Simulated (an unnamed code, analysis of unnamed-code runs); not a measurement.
# H_i (bond centre, by O) in Ga2O3 (R-3c), charge 0, part 2 of 2

How does the lattice of Ga2O3 (R-3c) respond to H_i (bond centre, by O) at charge 0, and which states lie at the filling edge? The model is a cell of 80 host atoms with 1 H put in.

unnamed code; plane-wave PAW DFT, PBE; relaxation and single points of a defect supercell.

So far: The starting structure; Relaxation, PBE.

### 3. Single point

Level of this step: plane-wave PAW DFT, PBE; single point of a neutral defect supercell on the structure relaxed with PBE; PAW set soft_1 (unnamed code).

This run also reports how far each state near the gap is spread, and the spin density at the nuclei.

The input, q0_M1.point/input.yaml:

```yaml
crystal:
  checkpoint: "../q0_M1.relax_smeared.run"
  host: checkpoint
basis:
  ecutwfc: 420
  xc_grid: 2
hamiltonian:
  xc: pbe
  pseudopotentials: { kind: paw, paw: { folder: soft_1 } }
kpoints:
  mp_grid: { grid: [1, 1, 1] }
magnetization:
  spin_polarized: true
  initial_magnetization: 1
  spin_locking: { lock_magnetization: hard }
scf:
  occupations: { method: fermi_dirac, width: 0.01 }
  max_iter: 80
output:
  forces: true
  eigenvalues: true
  charged_corrections:
    epsilon: [4.48, 4.48, 4.34]
    static_epsilon: [13.08, 13.08, 18.82]
    defect_position: [0.526396, 0.352188, 0.450605]
  eigenstates: { localisation: true }
  populations: true
  efg: {}
  band_densities: [{ bands: [v1, v1] }, { bands: [c1, c1] }]
  write_density: true
  write_potential: true
  volumetric_format: npy
checkpoint:
  read: "../q0_M1.relax_smeared.run"
  write: "../q0_M1.point.run"
  compress: false
  write_wavefunctions: false
  write_every: 100000
```

Command:

```bash
dft run input.yaml --threads 4 --pin off --max-ram 11304MiB --backend cpu --events-out ev --progress --plain --runs-dir out
```

Numbers of over 12 decimals in the logs are rounded to 6 here.

The program printed:

```text
[...]
crystal.checkpoint: the structure is that of <dir>, a `relax` run, at its step 16: its result, under pbe at a charge of 0 e; 81 atoms read, 0 with a starting moment; crystal.structure_sha256 for this input is
[...]
Crystal: 81 atoms, lattice volume = 804.916 Å³
Basis set: ecut = 420 eV, 15679 PW (Γ), exchange–correlation on 150×150×150 points (8 copies of the dense FFT grid, shifted against one another)
Bands: 434, of which v1, the nominal top of the filled ones, is band 353 counted from 1 (352 counted from 0)
Symmetry: 1 space group operations
[...]
k-points: 1
[...]
Starting moments: Σ|m| = 1 μB on 81 of 81 sites; this step starts from the density that it was given
[...]
SCF iter   1: F=—  HF=-148333.139870 eV  |F-HF|=—  |Δ(HF+E_count)|=         —  Δρ=1.99e-6 (↑1.95e-6 ↓1.99e-6)  dr2=7.47e-8  dr2_m=1.61e-11  M=1.000 μB ∫|m|=1.189 μB  β_m=0.30  ethr=3.35e-11  ⟨swp⟩=3.0  Hψ=2146  notcnv=0
[...]
SCF iter   2: F=-148333.139870 eV  HF=-148333.139870 eV  |F-HF|=7.63e-9  |Δ(HF+E_count)|=   3.35e-9  Δρ=1.42e-6 (↑1.39e-6 ↓1.42e-6)  dr2=4.29e-8  dr2_m=9.67e-12  M=1.000 μB ∫|m|=1.189 μB  ethr=1.06e-11  ⟨swp⟩=6.0  Hψ=4382  notcnv=0
SCF 1 converged in 2 iterations: F = -148333.139870 eV  dr2 = 4.29e-8
[...]
SCF converged after 2 iterations
Magnetization: 1.0000 μB (353.0000 up, 352.0000 down)
Absolute magnetization: 1.0435 μB (∫|ρ↑−ρ↓|, with the PAW one-centre terms)
[...]
Per-site moments (μB) at R_I (Å): [(0.00592743, 0.803339), (0.00660439, 0.796225), (0.00640028, 0.803499), [... 78 left out ...]
Free energy (F): -148333.139870 eV
[...]
Internal energy: -148333.139870 eV  (E = F + TS)
E sigma→0 (E₀):  -148333.139870 eV
Fermi energy:    10.965895 (↑ 12.468233, ↓ 9.737292) eV
[...]
--- Forces (eV/Å), atoms counted from 1 ---
  atom   1  Ga     0.00181137    -0.00204532    -0.00542414
  atom   2  Ga    -0.00043375     0.00083052    -0.00153324
  [... 12 atoms left out ...]
  atom  15  O     -0.00024111     0.00022992    -0.00035769
  [... 3 atoms left out ...]
  atom  19  O     -0.00058350    -0.00100788    -0.00053330
  atom  20  O     -0.00077554    -0.00184501    -0.00104739
  [... 8 atoms left out ...]
  atom  29  O     -0.00048050     0.00205061    -0.00097368
  [... 12 atoms left out ...]
  atom  42  Ga     0.00804733     0.00406612    -0.00240983
  [... 4 atoms left out ...]
  atom  47  O      0.00001505     0.00011829    -0.00008780
  atom  48  O     -0.00316841     0.00225090    -0.00793157
  [... 4 atoms left out ...]
  atom  53  Ga    -0.00211558     0.00026655     0.00184609
  [... 27 atoms left out ...]
  atom  81  H     -0.00581074    -0.00445893     0.00840609
  max |Σ_I F_I| component: 9.15e-5 eV/Å
--- PAW observables at the nuclei: V_zz in 10²¹ V/m², potentials from the cell's mean, atoms counted from 1 ---
  atom   1  Ga V_zz =    -1.630084   η = 0.4318   by run symmetry: allowed
            electrostatic potential = -4134.107491 V   contact ρ = 191497.947548 e/Å³   contact ρ_s (e/Å³): all electrons +1.896892, valence +1.880846
  [... 26 lines on atoms farther from the defect left out ...]
  atom  15  O  V_zz =    -5.960339   η = 0.4442   by run symmetry: allowed
[...]
atom  19  O  V_zz =    -4.645854   η = 0.5031   by run symmetry: allowed
[...]
atom  20  O  V_zz =    -5.470680   η = 0.7301   by run symmetry: allowed
[...]
atom  29  O  V_zz =    -5.774800   η = 0.5085   by run symmetry: allowed
[...]
atom  42  Ga V_zz =    -2.918315   η = 0.6615   by run symmetry: allowed
[...]
atom  47  O  V_zz =    -5.958603   η = 0.4481   by run symmetry: allowed
[...]
atom  48  O  V_zz =    +7.742547   η = 0.8433   by run symmetry: allowed
[...]
atom  53  Ga V_zz =    +5.464796   η = 0.3530   by run symmetry: allowed
[...]
atom  81  H  V_zz =    +2.898228   η = 0.1120   by run symmetry: allowed
[...]
--- Band table (eV) ---
[...]
--- Löwdin populations: 81 sites ---
  site symbol       q [e]    m [muB]
     0     Ga     11.9723     0.0187
     1     Ga     11.9624     0.0223
  [... 12 atoms left out ...]
    14      O      6.6626     0.0065
  [... 3 atoms left out ...]
    18      O      6.6574     0.0071
    19      O      6.6690     0.0064
  [... 8 atoms left out ...]
    28      O      6.6692     0.0063
  [... 12 atoms left out ...]
    41     Ga     11.9650     0.0203
  [... 4 atoms left out ...]
    46      O      6.6648     0.0065
    47      O      6.6002     0.0066
  [... 4 atoms left out ...]
    52     Ga     11.9618     0.0233
  [... 27 atoms left out ...]
    80      H      0.6321     0.0029
  spilling = 0.002362 (of n_electrons = 705.000000)
--- Band densities, each state counted as filled ---
  window                                       electrons  max residual (eV)  cut levels
  bands: [v1, v1]                    1.000000 + 1.000000             1.1e-5           0
  bands: [c1, c1]                    1.000000 + 1.000000             1.4e-5           0
```

Run time: 30 s. Hardware: 4 threads of Arm Neoverse V2, shared host; peak memory 2 GiB; 1.9 min of CPU time.

States next to the filling edge at the first k-point, on the run's own zero (eigenstates.tsv). The participation number counts the atoms that a state is spread over, of 81; bands count from 0.

```csv
spin,band,energy (eV),occupation,participation,largest share on,share
down,346,8.443,1.00,33.0,O6,0.07
down,347,8.451,1.00,40.4,O16,0.05
down,348,8.463,1.00,36.9,O55,0.06
down,349,8.471,1.00,29.4,O67,0.10
down,350,8.475,1.00,33.9,O50,0.06
down,351,8.485,1.00,27.6,O35,0.07
down,352,10.984,0.00,77.6,Ga53,0.02
down,353,14.019,0.00,65.0,Ga54,0.05
down,354,14.086,0.00,69.1,Ga11,0.03
down,355,14.459,0.00,30.5,Ga53,0.10
down,356,14.548,0.00,40.4,Ga11,0.07
up,347,8.441,1.00,40.4,O16,0.05
up,348,8.453,1.00,36.9,O55,0.06
up,349,8.461,1.00,29.4,O67,0.10
up,350,8.465,1.00,34.0,O50,0.06
up,351,8.475,1.00,27.6,O35,0.07
up,352,10.948,1.00,77.6,Ga53,0.02
up,353,13.988,0.00,64.8,Ga54,0.05
up,354,14.056,0.00,69.1,Ga11,0.03
up,355,14.428,0.00,30.5,Ga53,0.10
up,356,14.519,0.00,40.6,Ga11,0.07
up,357,14.544,0.00,51.2,Ga4,0.05
```

Under PBE at the zone centre alone, the highest filled state is spin up, spread over 78 of 81 atoms, and the lowest empty one, 0.04 eV above it, is spin down, spread over 78 of 81 atoms.

Valence electrons by atom (Löwdin), nearest atoms first, with the excess over far atoms of the same element, which can also hold differences between inequivalent host sites (the log counts sites from 0):

```csv
atom,distance from the centre (Å),electrons,excess
O48,0.85,6.600,-0.062
Ga1,1.17,11.972,0.007
H81,1.31,0.632,-
O15,2.26,6.663,0.000
O20,2.36,6.669,0.006
O47,2.37,6.665,0.002
O29,2.40,6.669,0.007
Ga53,2.45,11.962,-0.004
```

The atoms' spheres hold 0.46 of the 1 μB, none over 0.01 μB.

Isotropic hyperfine couplings from the contact spin densities (Fermi contact term with core polarisation, no dipolar part), the largest:

```csv
atom,isotope,distance from the centre (Å),contact spin density (e/Å³),A (MHz)
Ga54,69Ga,3.04,2.30,366.5
Ga53,69Ga,2.45,2.30,366.1
Ga44,69Ga,3.48,2.23,355.2
Ga12,69Ga,3.20,2.20,350.8
Ga11,69Ga,5.10,2.20,350.8
Ga2,69Ga,3.49,2.19,348.7
Ga41,69Ga,4.71,2.17,346.6
Ga72,69Ga,5.25,2.17,345.4
Ga61,69Ga,4.17,2.15,342.5
Ga31,69Ga,4.65,2.13,339.3
```

Spin density in the bc plane at fractional x = 0.526, through the centre, with atoms of O and Ga and H within 0.45 Å of it.

Ten even steps from '0' (-0.38 × 1e-2 e/Å³) to '9' (1.37 × 1e-2 e/Å³), each cell a mean:
```
222333222222222222333322222222
222222222233332222222222233333
222222222334433222222222233433
222222222233443222222222223333
223222222222333223222222222233
224532222354223223422222266322
322332222289422322332232259622
343222222236522343222222224422
333432222222222344332222222222
330243222222222342343222222222
343344322222222344344322222222
233444322222222333443322222222
222333322222222222333322222222
222222222222222222222222233332
222222222233332222222222233433
222222222223333222222222223333
223222222222232222222222222233
223432222265222223432222266322
322332222269622322332222259622
333222222225522333222222224422
343332222222222344332222222222
331243222222222342243222222222
343343222222222343244322222222
233333322222222233443322222222
```
Columns run along b (10.8 Å), rows up along c (10.8 Å). Atoms in or near the plane, at fractional coordinates: O at (0.12, 0.77), O at (0.62, 0.78), Ga at (0.07, 0.08), O at (0.38, 0.22), Ga at (0.07, 0.58), O at (0.37, 0.71), Ga at (0.57, 0.07), O at (0.87, 0.22), Ga at (0.57, 0.57), O at (0.87, 0.73), H at (0.36, 0.53).

Valence density in the bc plane at fractional x = 0.526, through the centre, with atoms of O and Ga and H within 0.45 Å of it. It is the smooth field of the valence electrons, not physical close to the nuclei.

Ten steps, logarithmic in the rise over the least value, from '0' (0 e/Å³) to '9' (13 e/Å³), each cell a mean:
```
000112112343200000122112343200
000001111233210000001111233210
110000000123321110000000123321
233210001112222233210011222222
245531112333211245531113454211
246763213576421246753223677531
224664212588742124654212578752
333343211367753233343211257753
477522110124543356422110113443
379842111122222368852111100112
147852112332211136763223321000
012432113443210012343223432100
000111112344210000122112343200
000001001233310000001111233210
110000000122221110000000123321
233210001122221222210011222222
245531112443211245531112454211
246763213577531235653213577531
224554212478752124554212478752
333343211257763223343211257753
467532110113443356422111013443
369852111100112369842111100112
136753222210000137863222220000
012332223432000012443223432000
```
Columns run along b (10.8 Å), rows up along c (10.8 Å). Atoms in or near the plane, at fractional coordinates: O at (0.12, 0.77), O at (0.62, 0.78), Ga at (0.07, 0.08), O at (0.38, 0.22), Ga at (0.07, 0.58), O at (0.37, 0.71), Ga at (0.57, 0.07), O at (0.87, 0.22), Ga at (0.57, 0.57), O at (0.87, 0.73), H at (0.36, 0.53).

Electrostatic potential energy in the bc plane at fractional x = 0.526, through the centre, with atoms of O and Ga and H within 0.45 Å of it. With pseudopotentials it is smooth inside the atoms' cores, unlike the true potential.

Values in eV, 13 rows by 16 columns, each cell a mean:
```
 14  13  10  11  10   4   6  12  14  12   9  11  10   4   6  12
 13  14  14  13  13   7   1   5  13  14  14  13  13   7   1   5
  8  -7   6  12  11   3   7   8   8  -7   7  11  10  -4   4   8
  6  -5  -7  11   9 -18 -17   7   8  -4  -4  10   9 -15 -20   5
  7   8   7  12  12   7  -7   3   4   8   6  12  12  11   1   3
  6  14   6   9  12   8   6  11   6  13   8   8  12  14  14  12
 12   7   4   9  11   4   6  11  12   7   4   8  10   7  11  14
 14  14  13  13  12   6   4  10  14  14  13  13  11   3   2   8
 11   8  12  13  13  10   5   7  12  10  13  13  13   9   4   5
  9 -13  -4  10   9 -15  -7   9  10 -11  -3  10   9 -17  -9   9
  3   3   4  11  11  -1 -18   0   4   4   4  11  11   0 -17   0
  7  15   6  11  13  14  13  10   6  14   6  11  13  14  13  10
  9   7   4   7  10  11  14  14   9   8   5   6  10  11  14  14
```
Columns run along b (10.8 Å; values clipped at the 3rd and 97th percentile), rows up along c (10.8 Å). Atoms in or near the plane, at fractional coordinates: O at (0.12, 0.77), O at (0.62, 0.78), Ga at (0.07, 0.08), O at (0.38, 0.22), Ga at (0.07, 0.58), O at (0.37, 0.71), Ga at (0.57, 0.07), O at (0.87, 0.22), Ga at (0.57, 0.57), O at (0.87, 0.73), H at (0.36, 0.53).

### 4. One more run at this charge

A result that moves with a numerical setting isn't converged in it, so settings are changed against the first run's last step.

The input, q0_M1.try0/input.yaml:

```yaml
crystal:
  lattice:
    - [5.05795089, 2.92020934, 9.08261601]
    - [-5.05795089, 2.92020934, 9.08261601]
    - [0.0, -5.84041858, 9.08261604]
  atoms:
    - { symbol: Ga, position: [0.41104788, 0.43750364, 0.41701563] }
    - { symbol: Ga, position: [0.31844631, 0.31958545, 0.31945692] }
[... 12 atom lines left out ...]
    - { symbol: O, position: [0.37391066, 0.22394857, 0.52546257] }
[... 3 atom lines left out ...]
    - { symbol: O, position: [0.4763142, 0.12372151, 0.77312994] }
    - { symbol: O, position: [0.27641625, 0.47354283, 0.62099007] }
[... 8 atom lines left out ...]
    - { symbol: O, position: [0.46941338, 0.62746551, 0.27424399] }
[... 12 atom lines left out ...]
    - { symbol: Ga, position: [0.83204274, 0.32629303, 0.31330286] }
[... 4 atom lines left out ...]
    - { symbol: O, position: [0.5222433, 0.37763251, 0.22011973] }
    - { symbol: O, position: [0.61644053, 0.30357976, 0.46065378] }
[... 4 atom lines left out ...]
    - { symbol: Ga, position: [0.56450612, 0.0671834, 0.57939838] }
    - { symbol: Ga, position: [0.68986503, 0.16102899, 0.69250565] }
[... 2 atom lines left out ...]
    - { symbol: O, position: [0.53346742, 0.37052732, 0.70769491] }
[... 23 atom lines left out ...]
    - { symbol: H, position: [0.57660218, 0.36436337, 0.52731804] }
  host:
    repeats: [2, 2, 2]
    atoms:
      - { symbol: Ga, position: [0.85584135, 0.85584135, 0.85584135] }
      - { symbol: Ga, position: [0.64415865, 0.64415865, 0.64415865] }
      # ... 8 more atoms of the perfect host
basis:
  ecutwfc: 420
  xc_grid: 4
hamiltonian:
  xc: pbe
  pseudopotentials: { kind: paw, paw: { folder: soft_1 } }
kpoints:
  mp_grid: { grid: [1, 1, 1] }
magnetization:
  spin_polarized: true
  initial_magnetization: 1
  spin_locking: { lock_magnetization: hard }
scf:
  occupations: { method: fermi_dirac, width: 0.2 }
  max_iter: 80
output:
  forces: true
  eigenvalues: true
  charged_corrections:
    epsilon: [4.48, 4.48, 4.34]
    static_epsilon: [13.08, 13.08, 18.82]
    defect_position: [0.526396, 0.352188, 0.450605]
```

The program printed:

```text
[...]
band count auto-derived: 446 (N_el = 705.0; filled up to band 353; 434 by the electrons, moments and atoms)
[...]
Crystal: 81 atoms, lattice volume = 804.916 Å³
Basis set: ecut = 420 eV, 15679 PW (Γ), exchange–correlation on 300×300×300 points (64 copies of the dense FFT grid, shifted against one another)
Bands: 446, of which v1, the nominal top of the filled ones, is band 353 counted from 1 (352 counted from 0)
Symmetry: 1 space group operations
[...]
k-points: 1
[...]
Starting moments: Σ|m| = 1 μB on 81 of 81 sites
[...]
SCF iter   1: F=—  HF=-148351.114439 eV  |F-HF|=—  |Δ(HF+E_count)|=         —  Δρ=6.25e-2 (↑5.93e-2 ↓6.25e-2)  dr2=5.30e1  dr2_m=2.11e-2  M=1.000 μB ∫|m|=1.118 μB  β_m=0.30  ethr=3.10e-3  ⟨swp⟩=5.0  Hψ=2858  notcnv=0  defer=1
[...]
SCF iter  12: F=-148333.143541 eV  HF=-148333.143541 eV  |F-HF|=1.56e-8  |Δ(HF+E_count)|=   1.38e-7  Δρ=8.60e-7 (↑8.60e-7 ↓8.37e-7)  dr2=2.16e-8  dr2_m=3.96e-11  M=1.000 μB ∫|m|=1.185 μB  ethr=1.42e-11  ⟨swp⟩=11.0  Hψ=4291  notcnv=0
SCF 1 converged in 12 iterations: F = -148333.143541 eV  dr2 = 2.16e-8
[...]
SCF converged after 12 iterations
Stability checked in part: among states of this total moment the steps that led to this state did not find it unstable. No probe was made; neither looks for a lower state of another moment (fixed_total_moment; see scf.lower_state_search)
Magnetization: 1.0000 μB (353.0000 up, 352.0000 down)
Absolute magnetization: 1.0406 μB (∫|ρ↑−ρ↓|, with the PAW one-centre terms)
[...]
Per-site moments (μB) at R_I (Å): [(0.00588642, 0.803339), (0.00655957, 0.796225), (0.00635724, 0.803499), [... 78 left out ...]
Free energy (F): -148333.143541 eV
[...]
Internal energy: -148333.119641 eV  (E = F + TS)
E sigma→0 (E₀):  -148333.131591 eV
Entropy (-TS):   -0.023900 eV (-0.295 meV/atom)
Fermi energy:    10.965878 (↑ 12.385575, ↓ 9.992873) eV
[...]
--- Forces (eV/Å), atoms counted from 1 ---
  atom   1  Ga     0.00227010    -0.00213116    -0.00535836
  atom   2  Ga    -0.00043243     0.00081191    -0.00155793
  [... 12 atoms left out ...]
  atom  15  O     -0.00044053     0.00012878    -0.00053609
  [... 3 atoms left out ...]
  atom  19  O     -0.00066504    -0.00136430    -0.00059299
  atom  20  O     -0.00096239    -0.00179132    -0.00110932
  [... 8 atoms left out ...]
  atom  29  O     -0.00063008     0.00210026    -0.00083382
  [... 12 atoms left out ...]
  atom  42  Ga     0.00792728     0.00363738    -0.00251479
  [... 4 atoms left out ...]
  atom  47  O     -0.00004867     0.00035064    -0.00007547
  atom  48  O     -0.00329255     0.00256008    -0.00823307
  [... 4 atoms left out ...]
  atom  53  Ga    -0.00216308     0.00035526     0.00206326
  [... 27 atoms left out ...]
  atom  81  H     -0.00585501    -0.00453796     0.00852143
  max |Σ_I F_I| component: 8.28e-6 eV/Å
--- Band table (eV) ---
[...]
```

Wall time 47 s (4 threads); peak memory 2.9 GiB; 3.1 min of CPU time.

Reading the cycles: dr2 is the Hartree energy of the density residual (eV), the measure of convergence; HF is the Harris–Foulkes estimate of the energy, which meets the free energy F at convergence.

What was changed: scf.occupations.width = 0.2 (was 0.01) and basis.xc_grid = 4 (was 2). The energy moves by 3.7 meV alone, so this change doesn't matter here.

From the caveats of place-levels on the PBE run of this state at the zone centre alone, each cut to its opening words:

- charge 0 (1 μB): its only k-point is the zone centre, where a defect's energies can be off by tenths of an eV or more
- charge 0 (1 μB): its displacements don't fall off away from the defect: farther atoms stand 0.02 Å off the host's places
- charge 0 (1 μB): flagged: stability check not made

### 5. What came out

* charge: 0
* total moment: 1.00 μB, locked in the input
* energy gained in the first finished relaxation of this state as set up: 12.12 eV, from the start as set up
* largest displacement from the places given at the start: 1.30 Å
* neighbours of H81: O 1.00, O 1.76, Ga 2.13, Ga 2.23, O 2.31, Ga 2.40 Å
* highest filled state at the first k-point: spin up, spread over 78 of 81 atoms
* lowest empty state at the first k-point: 0.04 eV above it, spin down, spread over 78 of 81 atoms

In words: At charge 0 the cell relaxes by 12.12 eV from its start (a figure that depends in part on that start) in its first finished relaxation; after the last one (PBE) atoms stand up to 1.30 Å from the places given at the start; at the first k-point the highest filled state is spread over 78 of 81 atoms and the lowest empty one lies 0.04 eV above it. place-levels (PBE) holds charge 0 at 1 μB, and puts (+1/0) at 2.25 eV above the valence top, with a gap of 2.40 eV. The energy fell by 12.121 eV from the randomly displaced start; against the sites as typed, H81 ends farthest off, by 1.30 Å, once the mean shift is taken out. H81 ends 1.31 Å from where it was put, so the defect's name tells the start alone. Under PBE the spin or a carrier reads as spread out; as far as it is, those hyperfine couplings shrink as the cell grows and aren't those of a centre alone. Limits: sampling at the zone centre alone can move energies of charged and open-shell states by tenths of an eV or more in cells of this size; PBE makes the gap too small and tends to spread out bound carriers.

[Logs are printed without paths, hosts, clocks, repeated set-up lines and the standing remarks that a program may print on its own settings, such as how far it seeks lower states.]

[Hosts, paths, dates, database ids (printed as entryN), source tags and the programs' standing remarks are cut or masked in the printed files.]

[A defect's name tells the site on which it was built; relaxed atoms can leave that site.]

[For some hosts the program warned that the k-mesh of the response run may be too coarse for force constants and the static dielectric constant; such warnings are not shown here.]
